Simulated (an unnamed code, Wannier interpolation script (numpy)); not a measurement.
# LaSe: cost and accuracy of the Hall conductivities, part 2 of 2

Cheaper and tighter settings are run for LaSe. Which results move, and what do they cost?

unnamed code; PBEsol, plane waves, spinors with spin–orbit coupling; Wannier interpolation.

So far. Step 8 (The state with spin–orbit coupling, the unnamed code): Against the run before, the free energy moves by 11 meV an atom.

## Step 9: Overlaps and projections

Level of this step: PBEsol plane-wave DFT on spinors with spin-orbit coupling, PAW potentials; Wannier functions (unnamed code).

The Wannier step is made anew for this run.

Trial orbitals: La 6s, La 5d, La 4f, Se 4s and Se 4p (34 spinor functions). The windows are counted from the Fermi energy of the run before: outer to 12.9 eV above it, frozen to 2.0 eV.

input.yaml reads:

```yaml
crystal:
  lattice:
    - [0.0, 3.03, 3.03]
    - [3.03, 0.0, 3.03]
    - [3.03, 3.03, 0.0]
  atoms:
    - { symbol: La, position: [0.0, 0.0, 0.0] }
    - { symbol: Se, position: [0.5, 0.5, 0.5] }
kpoints:
  mp_grid: { grid: [8, 8, 8] }
scf:
  occupations: { method: fermi_dirac, width: 0.05 }
  n_extra_bands: 27
  max_iter: 120
hamiltonian:
  xc: pbesol
magnetization:
  noncollinear: true
  spin_orbit: true
checkpoint:
  read: ck
output:
  wannier:
    kmesh: [5, 5, 5]
    projections:
      - { species: La, l: s, shell: 6 }
      - { species: La, l: d, shell: 5 }
      - { species: La, l: f, shell: 4 }
      - { species: Se, l: s, shell: 4 }
      - { species: Se, l: p, shell: 4 }
    seedname: w
    disentanglement:
      window: [-2.24, 24.89]
      frozen_window: [-2.24, 14.03]
      conv_tol: 1.0e-07
      mix: 0.5
    minimise: true
    conv_tol: 1.0e-05
    max_iter: 1500
    write_tb: true
```

Run with:

```
dft run input.yaml --threads 4 --pin off --max-ram 9216MiB --backend cpu --events-out ev --progress --plain --runs-dir out
```

Numbers of over 12 decimals in the logs are rounded to 6 here.

Log:

```text
[...]
Crystal: 2 atoms, lattice volume = 55.636 Å³
Basis set: ecut = 420 eV, 1067 PW (Γ)
Bands: 54, of which v1, the nominal top of the filled ones, is band 27 counted from 1 (26 counted from 0)
Symmetry: 48 space group operations + 48 with time reversal
[...]
k-points: 29 of 512
Projection manifold: j_resolved (fully-relativistic pseudo-atomic orbitals)
[...]
k-point 0: bands = [... 23 lower, 9.2665, 9.2665, 9.2665, 12.1127, 12.1127, 12.1127, 12.1127, 12.2034, ... 23 higher]
  k-point 1: bands = [... 23 lower, 8.7805, 8.9179, 8.9179, 12.1003, 12.1003, 12.3288, 12.3288, 12.3804, ... 23 higher]
  k-point 2: bands = [... 23 lower, 8.1203, 8.2968, 8.2968, 12.2323, 12.2323, 12.8285, 12.8285, 12.8645, ... 23 higher]
  k-point 28: bands = [... 23 lower, 8.3072, 8.3943, 8.3943, 12.4731, 12.4731, 12.5128, 12.5128, 13.4712, ... 23 higher]
[...]
[key lines of the parts left out:]
SCF converged after 3 iterations
Magnetization: |M| = 0.0000 μB,  M = (+0.0000, +0.0000, +0.0000) μB
Free energy (F): -11594.904391 eV
Fermi energy:    12.012769 eV
```

The job ended after 16 s (4 threads of Intel Xeon Platinum 8488C (Sapphire Rapids), shared host; peak memory 0.99 GiB; 47 s of CPU time).

This step gave:

```
gauge-invariant spread                         : 49.56 Å²
total spread                                   : 57.43 Å²
line searches of the spread                    : 141
subspace iterations                            : 43
mean miss of frozen states between mesh points : 0.002598 eV
```

## Step 10: Berry-phase sums

The script again builds its own model from the overlaps and sums it.

berry.in reads:

```
seed = w
model = projections
fermi_energy = 12.01279
temperature = 300
threads = 4
electrons = 9
meshes = 30 30 30  60 60 60  90 90 90
reduce_mesh = true
outer_window = -2.24 24.33
frozen_window = -2.24 14.28
subspace_iterations = 15
spread_steps = 150
start = atomic
broadening = 0.2
bands_file = bands.tsv
path = 0 0 0  0.5 0 0.5  0.625 0.25 0.625  0.375 0.375 0.75  0 0 0  0.5 0.5 0.5
check_window = 1.5
```

Run with:

```
python berry.py berry.in
```

Log:

```text
Wannier interpolation of Berry-phase quantities

 bands 64, functions 34, k-points 125 (5 5 5), neighbours 8
 states in the outer window: 36 to 44; frozen: 22 to 28
 subspace: Omega_I = 50.3113 A^2 after 15 iterations; least singular value of the projections 3.23e-01; spread descent 16 steps; share on the trial orbitals 0.9914
 total spread 62.7722 A^2
   n      centre (A)                     spread (A^2)
   1    0.0000    0.0000    0.0000     5.0513
   2    0.0000    0.0000    0.0000     5.0513
   3    0.0000    0.0000    0.0000     2.3204
   4    0.0000    0.0000    0.0000     2.3204
   5    0.0000    0.0000    0.0000     2.8608
   6    0.0000    0.0000    0.0000     2.8608
[...]
sums are averaged over 96 operations of the point group (48 with time reversal)
 Fermi level of the model for 9 electrons at 300 K: 12.0188 eV (+6 meV from the typed one)

 bands on the path within 1.5 eV of the Fermi level: miss against the run's own, r.m.s. 30.5 meV, largest 230 meV (1146 levels)
 model ready after 10 s

 anomalous Hall conductivity at the Fermi level (S/cm)
   mesh            T = 0: yz          zx          xy    |  T: yz          zx          xy       seconds   points summed
   30   30   30          0.0         0.0         0.0  |         0.0         0.0         0.0      17.4     27000
   60   60   60          0.0         0.0         0.0  |         0.0         0.0         0.0       6.5      9000
   90   90   90          0.0         0.0         0.0  |         0.0         0.0         0.0      16.2     24375
 mesh 30 30 30: spin Hall z:xy x:yz y:zx     -35.7     -35.7     -35.7; orbital     407.0     407.0     407.0; Nernst   0.000   0.000   0.000
 mesh 60 60 60: spin Hall z:xy x:yz y:zx     -35.7     -35.7     -35.7; orbital     407.1     407.1     407.1; Nernst   0.000   0.000   0.000
 mesh 90 90 90: spin Hall z:xy x:yz y:zx     -35.7     -35.7     -35.7; orbital     407.1     407.1     407.1; Nernst   0.000   0.000   0.000
 largest part removed by the averaging on the shifted mesh 30 30 30 (noise of model and mesh): ahc 0, shc 0, ohc 1

 at the Fermi level, T = 300 K: states below 9.000, density of states 1.360 /eV a cell
[...]
plasma energies xx yy zz (eV):    5.363    5.363    5.363
[...]
spin Hall conductivity ((hbar/e) S/cm); rows current, columns field
   x         0.0        0.0        0.0
             0.0        0.0      -35.7
             0.0       35.7        0.0
   y         0.0        0.0       35.7
             0.0        0.0        0.0
           -35.7        0.0        0.0
   z         0.0      -35.7        0.0
            35.7        0.0        0.0
             0.0        0.0        0.0
 orbital (atom-centred) Hall conductivity ((hbar/e) S/cm); rows current, columns field
   x         0.0        0.0        0.0
             0.0        0.0      407.1
             0.0     -407.1        0.0
   y         0.0        0.0     -407.1
             0.0        0.0        0.0
           407.1        0.0        0.0
   z         0.0      407.1        0.0
          -407.1        0.0        0.0
             0.0        0.0        0.0
[...]
done after 51 s
```

The job ended after 51 s (4 threads; peak memory 0.47 GiB).

The model follows the run's bands within 1.5 eV of the Fermi energy to 30 meV r.m.s. and 230 meV at worst, inside the 50 and 400 meV that were set as limits.

On the meshes from coarse to fine the spin Hall component z:xy at 300 K reads -36, -36 and -36 (hbar/e) S/cm. The last step changes it by under 1 %, so at the Fermi energy the sum has settled for this model.

## Step 11: Outcome

| Property | Result |
| --- | --- |
| comparison | none obtained |

In words: Fewer than two runs gave values that stand (420 eV, SCF 5×5×5, Wannier 3×3×3: the model missed its limits and 420 eV, SCF 6×6×6, Wannier 4×4×4: the model missed its limits), so the series gives no comparison.

[Logs and program files are shortened in this print: banners, set-up blocks, solver, clock and traceback lines can be left out without a mark of their own.]

[Logs are printed without paths, hosts, clocks, repeated set-up lines and the standing remarks that a program may print on its own settings, such as how far it seeks lower states.]

[Hosts, paths, dates, database ids (printed as entryN), source tags and the programs' standing remarks are cut or masked in the printed files.]

[Where a cell is said to come from a database of computed structures, the database is the Materials Project.]

[Lattice constants of own cells that a recipe calls measured were typed without a cited source.]
